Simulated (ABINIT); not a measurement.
# Excitons of MgF2 (Sellaite) on ever denser meshes

Aim: follow the lowest exciton of MgF2 (Sellaite) as the mesh is refined.

Method: PBE and many-body steps on it, plane waves, in ABINIT 10.8.3.

### 1. The starting structure

Symmetry: P4_2/mnm, No. 136, tetragonal system. The conventional cell has a = 4.625 Å, b = 4.625 Å, c = 3.052 Å, α = 90.00°, β = 90.00°, γ = 90.00°. Nearest to Mg lie 6 F at 1.98 to 2.00 Å. Nearest to F lie 3 Mg at 1.98 to 2.00 Å. Farther neighbours and most contacts between anions are not listed.

The cell and positions come from the Crystallography Open Database and are kept as given unless a step says otherwise.

### 2. Empty states on the mesh, 4×4×4 mesh, 111 bands

This step: ABINIT 10.8.3; DFT, PBE, plane waves, norm-conserving pseudopotentials.

The sums over transitions need many empty states on a uniform mesh; this step solves for them.

Contents of run.abi:

```
acell 3*1.0 Angstrom
rprim 
  4.625000000000 0.000000000000 0.000000000000
  0.000000000000 4.625000000000 0.000000000000
  0.000000000000 0.000000000000 3.052000000000
ntypat 2
znucl 12 9
natom 6
typat 1 1 2 2 2 2
xred 
  0.000000000000 0.000000000000 0.000000000000
  0.500000000000 0.500000000000 0.500000000000
  0.303000000000 0.303000000000 0.000000000000
  0.197000000000 0.803000000000 0.500000000000
  0.697000000000 0.697000000000 0.000000000000
  0.803000000000 0.197000000000 0.500000000000
pp_dirpath "pseudos"
pseudos "Mg.upf, F.upf"
ecut 38
ngkpt 4 4 4
nshiftk 1
shiftk 0 0 0
kptopt 1
chksymbreak 0
iscf -2
irdden 1
istwfk *1
nband 111
nbdbuf 10
tolwfr 1e-09
nstep 60
prtvol 0
indata_prefix "in"
outdata_prefix "out"
tmpdata_prefix "tmp"
```

Command:

```bash
> OMP_NUM_THREADS=1 mpirun -n 4 abinit run.abi > log
```

Numbers of over 12 decimals in the logs are rounded to 6 here.

The program printed:

```text
.Version 10.8.3 of ABINIT. v10.8.2 released Aug 2026.

 Symmetries : space group P4_2/m n m (#136); Bravais tP (primitive tetrag.)
[... echo of the input left out ...]
== DATASET  1 ==================================================================
-   mpi_nproc: 4, omp_nthreads: 1 (-1 if OMP is not activated)

--- !DatasetInfo
iteration_state: {dtset: 1, }
dimensions: {natom: 6, nkpt: 18, mband: 111, nsppol: 1, nspinor: 1, nspden: 1, mpw: 4960, }
cutoff_energies: {ecut:  38.0, pawecutdg:  -1.0, }
[...]
2.10235    2.16837    2.20476    2.20476    2.25211    2.25936    2.25936    2.31655
   2.33655    2.36487    2.36487    2.38049    2.38049    2.40900    2.42382    2.47704
   2.48201    2.50130    2.51144    2.51144    2.51512    2.55999    2.58061
 prteigrs : prtvol=0 or 1, do not print more k-points.

== END DATASET(S) ==============================================================
================================================================================

 -outvars: echo values of variables after computation  --------
            nband         111
             nkpt          18
          spgroup         136
 [... the other variables as echoed above ...]

 Calculation completed.
```

The job ended after 73 s (4 MPI ranks of Arm Neoverse V1, shared host; peak memory 0.43 GiB; 4.9 min of CPU time).

This step gave:

```yaml
gap: 7.152 eV
k_of_the_valence_top: 0, 0, 0
k_of_the_conduction_bottom: 0, 0, 0
least_direct_gap: 7.152 eV
k_points_computed: 18
lowest_point_of_the_top_converged_band_above_the_valence_top: 61.4074 eV
```

On this mesh the gap is 7.152 eV.

The density comes from a self-consistent run that is not shown.

### 3. Screening, 4×4×4 mesh, 101 bands, screening to 130.6 eV

The RPA dielectric matrix is built and inverted for each q.

This step: RPA screening on PBE, plane waves, norm-conserving pseudopotentials.

run.abi: that of step 2 with these lines changed.

```diff
@@ -24,10 +24,11 @@
 chksymbreak 0
-iscf -2
-irdden 1
 istwfk *1
-nband 111
-nbdbuf 10
-tolwfr 1e-09
-nstep 60
-prtvol 0
+occopt 1
+irdwfk 1
+optdriver 3
+nband 101
+ecuteps 4.8
+inclvkb 2
+awtr 1
+symchi 1
 indata_prefix "in"
```

The program printed:

```text
.Version 10.8.3 of ABINIT. v10.8.2 released Aug 2026.

 Symmetries : space group P4_2/m n m (#136); Bravais tP (primitive tetrag.)
[... echo of the input left out ...]
== DATASET  1 ==================================================================
-   mpi_nproc: 4, omp_nthreads: 1 (-1 if OMP is not activated)

--- !DatasetInfo
iteration_state: {dtset: 1, }
dimensions: {natom: 6, nkpt: 18, mband: 101, nsppol: 1, nspinor: 1, nspden: 1, mpw: 4960, }
cutoff_energies: {ecut:  38.0, pawecutdg:  -1.0, }
[...]
--------------------------------------------------------------------------------
[... chi0 elements left out ...]
 For q-point:  0.000010 0.000020 0.000030
  dielectric constant =   1.9412
  dielectric constant without local fields =   2.0336

  Average fulfillment of the sum rule on Im[epsilon] for q-point    1 :     41.21  [%]
[... wings left out ...]
  q-point number  2        q = ( 0.250000, 0.000000, 0.000000) [r.l.u.]
--------------------------------------------------------------------------------
[... chi0 elements left out ...]
  Average fulfillment of the sum rule on Im[epsilon] for q-point    2 :     52.47  [%]

 [... 16 further q-points ...]
```

Run time: 3.6 min. Hardware: 4 MPI ranks; peak memory 2.1 GiB.

Numbers from this step:

| Property | Result |
| --- | --- |
| ε∞ with local fields, on this mesh, along the program's q direction | 1.941 |
| the same without local fields | 2.034 |
| plasma frequency | 31.84 eV |
| plane waves in the screening matrix | 217 |

Local fields lower ε∞ by 5 %. On a Γ-centred mesh this coarse the value itself is usually too large, while a short band sum pulls it down.

### 4. Self-energy, 4×4×4 mesh, 101 bands, screening to 130.6 eV

The self-energy is evaluated for the states that the input lists, and the levels follow from it, in one-shot runs by the linearised quasiparticle equation.

This step: G0W0 on PBE, plane waves, norm-conserving pseudopotentials.

run.abi: that of step 3 with these lines changed.

```diff
@@ -27,8 +27,15 @@
 irdwfk 1
-optdriver 3
+optdriver 4
 nband 101
+gwcalctyp 0
+ecutsigx 38
+symsigma 1
+nkptgw 1
+kptgw 
+  0.0000000000 0.0000000000 0.0000000000
+bdgw 
+  22 27
 ecuteps 4.8
-inclvkb 2
-awtr 1
-symchi 1
+irdscr 1
+ppmodel 1
 indata_prefix "in"
```

The program printed:

```text
.Version 10.8.3 of ABINIT. v10.8.2 released Aug 2026.

 Symmetries : space group P4_2/m n m (#136); Bravais tP (primitive tetrag.)
[... echo of the input left out ...]
== DATASET  1 ==================================================================
-   mpi_nproc: 4, omp_nthreads: 1 (-1 if OMP is not activated)

--- !DatasetInfo
iteration_state: {dtset: 1, }
dimensions: {natom: 6, nkpt: 18, mband: 101, nsppol: 1, nspinor: 1, nspden: 1, mpw: 4960, }
cutoff_energies: {ecut:  38.0, pawecutdg:  -1.0, }
[...]
25   7.219 -11.043  -6.580  -2.696   0.901  -0.110  -9.451   1.592   8.811
       26  12.373 -10.209  -5.029  -2.985   0.900  -0.111  -8.233   1.976  14.349
       27  12.373 -10.209  -5.029  -2.985   0.900  -0.111  -8.233   1.976  14.349

== END DATASET(S) ==============================================================
================================================================================

 -outvars: echo values of variables after computation  --------
           etotal      0.0000000000E+00
            nband         101
             nkpt          18
          spgroup         136
 [... the other variables as echoed above ...]

 Calculation completed.
```

Elapsed: 11 s, on 4 MPI ranks; peak memory 1.4 GiB.

Numbers from this step:

```yaml
g0w0_gap_on_the_points_computed: 11.14 eV
starting_gap_on_the_mesh: 7.152 eV
k_of_the_valence_top: 0, 0, 0
k_of_the_conduction_bottom: 0, 0, 0
least_direct_g0w0_gap_on_the_computed_points: 11.14 eV
```

The gap on the mesh goes from 7.15 eV to 11.14 eV, a correction of +3.99 eV.

The gap opens by 3.985 eV; the next steps shift the empty bands rigidly by 3.985 eV.

### 5. Dielectric constant by perturbation theory

ε∞ sets how strongly the crystal screens. Perturbation theory gives it with local fields and without a sum over empty bands.

This step: DFT, PBE, linear response to an electric field, plane waves, norm-conserving pseudopotentials.

run.abi: that of step 4 with these lines changed.

```diff
@@ -19,23 +19,31 @@
 ecut 38
-ngkpt 4 4 4
+ngkpt 6 6 8
 nshiftk 1
-shiftk 0 0 0
-kptopt 1
+shiftk 0.5 0.5 0.5
 chksymbreak 0
+ndtset 3
+nband 24
+occopt 1
 istwfk *1
-occopt 1
-irdwfk 1
-optdriver 4
-nband 101
-gwcalctyp 0
-ecutsigx 38
-symsigma 1
-nkptgw 1
-kptgw 
-  0.0000000000 0.0000000000 0.0000000000
-bdgw 
-  22 27
-ecuteps 4.8
-irdscr 1
-ppmodel 1
+nstep 60
+tolwfr1 1e-18
+iscf2 -3
+rfelfd2 2
+kptopt2 2
+getwfk2 1
+tolwfr2 1e-18
+rfelfd3 3
+kptopt3 2
+getwfk3 1
+getddk3 2
+tolvrs3 1e-08
+rfdir 1 1 1
+nqpt2 1
+nqpt3 1
+qpt 0 0 0
+prtwf3 0
+prtden 0
+optforces1 0
+optstress1 0
+kptopt1 1
 indata_prefix "in"
```

The program printed:

```text
.Version 10.8.3 of ABINIT. v10.8.2 released Aug 2026.

 DATASET    1 : space group P4_2/m n m (#136); Bravais tP (primitive tetrag.)
[... echo of the input left out ...]
== DATASET  1 ==================================================================
-   mpi_nproc: 4, omp_nthreads: 1 (-1 if OMP is not activated)

--- !DatasetInfo
iteration_state: {dtset: 1, }
dimensions: {natom: 6, nkpt: 24, mband: 24, nsppol: 1, nspinor: 1, nspden: 1, mpw: 4963, }
cutoff_energies: {ecut:  38.0, pawecutdg:  -1.0, }
[...]
(from electric field response)
   if specified in the inputs, charge neutrality has been imposed
     j1       j2             matrix element
  dir pert dir pert     real part    imaginary part

[...]
2    6   3    8         0.0000000000         0.0000000000
   3    6   3    8        -1.0393562455         0.0000000000

== END DATASET(S) ==============================================================
================================================================================

 -outvars: echo values of variables after computation  --------
          spgroup         136
 [... the other variables as echoed above ...]

 Calculation completed.
```

The job ended after 12 min (4 MPI ranks; peak memory 1.2 GiB; 49 min of CPU time).

The field response gives a mean ε∞ of 2.01, which the model screening below takes as its input.

### 6. Excitons

Optical absorption needs the electron-hole interaction, solved here in a basis of vertical transitions on the mesh.

This step: Bethe-Salpeter equation on PBE with a scissors shift, plane waves, norm-conserving pseudopotentials.

run.abi: that of step 5 with these lines changed.

```diff
@@ -19,31 +19,25 @@
 ecut 38
-ngkpt 6 6 8
+ngkpt 4 4 4
 nshiftk 1
-shiftk 0.5 0.5 0.5
+shiftk 0 0 0
+kptopt 1
 chksymbreak 0
-ndtset 3
-nband 24
+istwfk *1
 occopt 1
-istwfk *1
-nstep 60
-tolwfr1 1e-18
-iscf2 -3
-rfelfd2 2
-kptopt2 2
-getwfk2 1
-tolwfr2 1e-18
-rfelfd3 3
-kptopt3 2
-getwfk3 1
-getddk3 2
-tolvrs3 1e-08
-rfdir 1 1 1
-nqpt2 1
-nqpt3 1
-qpt 0 0 0
-prtwf3 0
-prtden 0
-optforces1 0
-optstress1 0
-kptopt1 1
+irdwfk 1
+optdriver 99
+bs_calctype 1
+mbpt_sciss 3.985 eV
+bs_loband 15
+nband 26
+bs_exchange_term 1
+bs_coulomb_term 11
+bs_coupling 0
+bs_algorithm 1
+bs_freq_mesh 0 14 0.1 eV
+zcut 0.1 eV
+ecuteps 3
+ecutwfn 19
+inclvkb 2
+irdscr 1
 indata_prefix "in"
```

The program printed:

```text
.Version 10.8.3 of ABINIT. v10.8.2 released Aug 2026.

 Symmetries : space group P4_2/m n m (#136); Bravais tP (primitive tetrag.)
[... echo of the input left out ...]
== DATASET  1 ==================================================================
-   mpi_nproc: 4, omp_nthreads: 1 (-1 if OMP is not activated)

--- !DatasetInfo
iteration_state: {dtset: 1, }
dimensions: {natom: 6, nkpt: 18, mband: 26, nsppol: 1, nspinor: 1, nspden: 1, mpw: 1756, }
cutoff_energies: {ecut:  19.0, pawecutdg:  -1.0, }
electrons: {nelect:   4.80000000E+01, charge:   0.00000000E+00, occopt:   1.00000000E+00, tsmear:   1.00000000E-02, }

 Exciton: Calculation of dielectric properties by solving the Bethe-Salpeter equation
 in frequency domain and reciprocal space on a transitions basis set.
 Based on a program developed by L. Reining, V. Olevano, F. Sottile,
 S. Albrecht, and G. Onida. Incorporated in ABINIT by M. Giantomassi.

.Using double precision arithmetic ; gwpc =  8

[... cell and pseudopotentials left out ...]
--------------------------------------------------------------------------------

 ==== K-mesh for the wavefunctions ====
 Number of points in the irreducible wedge :    18
[... list of points left out ...]
 Together with 16 symmetry operations and time-reversal symmetry
 yields    64 points in the full Brillouin Zone.

 ==== Q-mesh for the screening function ====
 Number of points in the irreducible wedge :    18
[... list of points left out ...]
 Together with 16 symmetry operations and time-reversal symmetry
 yields    64 points in the full Brillouin Zone.

 vcoul_init : cutoff-mode = AUXILIARY_FUNCTION
 q-points for optical limit:   1
     1)      0.000010    0.000020    0.000030
 setmesh: FFT mesh size selected  =    30x   30x   20
          total number of points  =        18000

 ==== Fundamental parameters for the solution of the Bethe-Salpeter equation: ====
 Algorithm: Direct diagonalization.
 Dimension of the v, W matrices,  npweps  = 113
 Cutoff for the wavefunctions,    npwwfn  = 1731
 Number of k-points in the IBZ,   nkibz   = 18
 Highest empty band included,     nband   = 26
 === Spin UP ===
 Number of resonant transitions          1280
 Lowest occupied state                   15
 Highest occupied state                  24
 Lowest unoccupied state                 25
 Highest unoccupied state                26
 Minimum frequency [eV]           Emin    =   0.00
 Maximum frequency [eV]           Emax    =  14.00
 Frequency step [eV]              dE      =   0.10
 Lorentzian broadening [eV]       eta     =   0.10
 RPA L0 with KS energies and KS wavefunctions
 Scissors operator energy [eV] =          3.98
 Local fields effects (v term) included
 Excitonic effects (W term) included
 Full W_GG' included
 W is read from an external SCR file
 Resonant-only calculation (Hermitian case)

 Calculating epsilon_Macro(q-->0,w), along the following directions:
 q = (  1.391012  0.000000  0.000000) [r.l.u.]
 q = (  0.000000  1.391012  0.000000) [r.l.u.]
 q = (  0.000000  0.000000  0.917917) [r.l.u.]
 q = (  1.391012  0.000000  0.000000) [r.l.u.]
 q = (  0.000000  1.391012  0.000000) [r.l.u.]
 q = (  0.000000  0.000000  0.917917) [r.l.u.]
 Number of electrons calculated from density =   47.8596; Expected =   48.0000
 average of density, n =  0.108634
 r_s =    1.3001
 omega_plasma =   31.7935 [eV]

. Writing resonant excitonic Hamiltonian on file out_BSR; file size=   0.01 [Gb].
 Direct diagonalization of the resonant excitonic Hamiltonian, Matrix size= 1280
. Using LAPACK sequential version.
 Excitonic eigenvalues in eV up to n=   32
   9.46254   9.84585   9.85022  10.20272  10.49339  10.61835  10.61920  10.79143
  10.79527  10.84350  10.84632  10.96946  11.00007  11.04293  11.21612  11.28298
  11.29092  11.37577  11.39952  11.40347  11.40633  11.44357  11.45042  11.47153
  11.47792  11.49205  11.53311  11.63891  11.64182  11.64288  11.64610  11.67058

 First excitonic eigenvalue=    9.46 [eV]
 Last  excitonic eigenvalue=   19.24 [eV]

 GW  direct gap      11.14  0.00 [eV]
 EXC direct gap       9.46  0.00 [eV]
 EXC binding energy   1.67  0.00 [eV]

 Excitonic eigenvalues up to the GW energy gap [eV]
  1 (  9.46  0.00)
  2 (  9.85  0.00)
  3 (  9.85  0.00)
  4 ( 10.20  0.00)
  5 ( 10.49  0.00)
  6 ( 10.62  0.00)
[...]
12 ( 10.97  0.00)
 13 ( 11.00  0.00)
 14 ( 11.04  0.00)

 Macroscopic dielectric function:
 omega [eV] <KS_RPA_nlf>  <GW_RPA_nlf>  <BSE>
   0.0000   1.3130   0.0000   1.2294   0.0000   1.2928   0.0000
   0.1000   1.3130   0.0001   1.2294   0.0000   1.2928   0.0000
   0.2000   1.3131   0.0001   1.2294   0.0000   1.2929   0.0001
   0.3000   1.3132   0.0002   1.2295   0.0001   1.2930   0.0001
   0.4000   1.3134   0.0002   1.2295   0.0001   1.2931   0.0002
   0.5000   1.3137   0.0003   1.2296   0.0001   1.2933   0.0002
   0.6000   1.3140   0.0003   1.2297   0.0001   1.2936   0.0003
   0.7000   1.3143   0.0004   1.2299   0.0001   1.2939   0.0003
   0.8000   1.3147   0.0004   1.2300   0.0002   1.2942   0.0004
   0.9000   1.3152   0.0005   1.2302   0.0002   1.2946   0.0004

 Writing KS-RPA macroscopic dielectric function without local fields to file: out_RPA_NLF_MDF
 Writing GW-RPA macroscopic dielectric function without local fields to file: out_GW_NLF_MDF
 Writing EXC Macroscopic dielectric function to file: out_EXC_MDF

== END DATASET(S) ==============================================================
================================================================================

 -outvars: echo values of variables after computation  --------
           etotal      0.0000000000E+00
            nband          26
             nkpt          18
          spgroup         136
 [... the other variables as echoed above ...]

 Calculation completed.
```

Run time: 62 s. Hardware: 4 MPI ranks; peak memory 0.58 GiB; 4.1 min of CPU time.

Numbers from this step:

- direct gap of the transition levels: 11.14 eV
- transitions in the window: 1280
- first strong exciton (over a fiftieth of the strongest listed): 9.846 eV
- lowest state: 9.463 eV
- binding of the lowest state below the direct gap: 1.674 eV
- Coulomb term of one mesh cell: 1.308 eV

The binding is 1.3 times the screened Coulomb term of one mesh cell (1.31 eV), so it is not shown settled.

The lowest state lies at 9.463 eV, 1.674 eV under the direct gap.

Lines within 3 meV are set at the lowest of them, and the highest group, which the list may cut short, is left out. Lines of the exciton spectrum (strongest = 100):

```
position (eV)  lines merged  oscillator strength, relative
        9.463             1                            0.0
        9.846             1                             83
        9.850             1                             80
       10.203             1                            100
       10.493             1                            0.0
       10.618             2                            0.0
       10.791             1                            2.3
       10.795             1                            3.2
       10.844             2                             58
       10.970             1                            0.0
       11.000             1                            0.1
       11.043             1                            0.0
       11.216             1                             35
```

The ε₂ has structure finer than the step of the table below, so its rows give means over 0.5 eV, whole bins alone (the curve runs from 0 to 13.9 eV). Peaks (eV: height): BSE 9.90: 3.08, 10.20: 2.53, 10.80: 1.36, 11.20: 1.01, 11.80: 1.03; no electron-hole interaction 12.20: 0.524, 12.70: 0.945, 13.40: 0.781; Kohn-Sham, no shift 9.90: 1.68, 10.40: 1.54, 11.10: 1.05, 11.60: 1.26, 12.00: 1.16, 13.00: 1.21, 13.50: 1.34.

Mean over the three Cartesian directions of q; broadening 0.1 eV; transition window only. Limits: finite bands, cutoff and mesh; coarse k mesh; exciton not shown settled in the k mesh. ε₂ against photon energy; means over each step:

```
photon energy (eV)      BSE  no electron-hole interaction  Kohn-Sham, no shift
               0.5   2.2e-4                        1.0e-4               2.8e-4
               1.0   4.6e-4                        2.0e-4               5.6e-4
               1.5   6.9e-4                        3.2e-4               8.7e-4
               2.0   9.6e-4                        4.3e-4              0.00120
               2.5  0.00125                        5.5e-4              0.00157
               3.0  0.00158                        6.7e-4                0.002
               3.5  0.00195                        8.2e-4              0.00251
               4.0  0.00240                        9.8e-4              0.00317
               4.5  0.00295                       0.00115              0.00398
               5.0  0.00364                       0.00135              0.00509
               5.5  0.00453                       0.00158              0.00673
               6.0  0.00571                       0.00184              0.00937
               6.5  0.00737                       0.00215               0.0146
               7.0  0.00983                       0.00253               0.0359
               7.5   0.0137                       0.00300                0.187
               8.0   0.0208                       0.00363                0.263
               8.5   0.0358                       0.00440                0.497
               9.0   0.0819                       0.00551                0.530
               9.5    0.596                       0.00713                0.634
              10.0     2.22                       0.00979                0.949
              10.5    0.812                        0.0151                 1.07
              11.0    0.930                        0.0382                0.718
              11.5    0.729                         0.188                0.899
              12.0    0.656                         0.273                0.829
              12.5    0.553                         0.503                0.763
              13.0    0.432                         0.528                 1.01
              13.5    0.406                         0.642                0.978
```

(Continued in part 2 of 4.)

[Paths, hosts, dates, memory and timing lines, banners, echoed tables and standing remarks are left out of the program output.]

[Logs are printed without paths, hosts, clocks, repeated set-up lines and the standing remarks that a program may print on its own settings, such as how far it seeks lower states.]

[Runs of the session that timed out or met a known fault of the program may be left out.]

[Hosts, paths, dates, database ids (printed as entryN), source tags and the programs' standing remarks are cut or masked in the printed files.]

[G0W0 gaps are taken among the corrected bands and points alone; a level outside them can change the order at an edge.]

[Where the unnamed code stands beside ABINIT at settings called matched, ABINIT's density can come from a denser mesh and the files from another edition; pairs whose starting gaps differed by over 0.03 eV were left out, so agreement reads better than it is.]
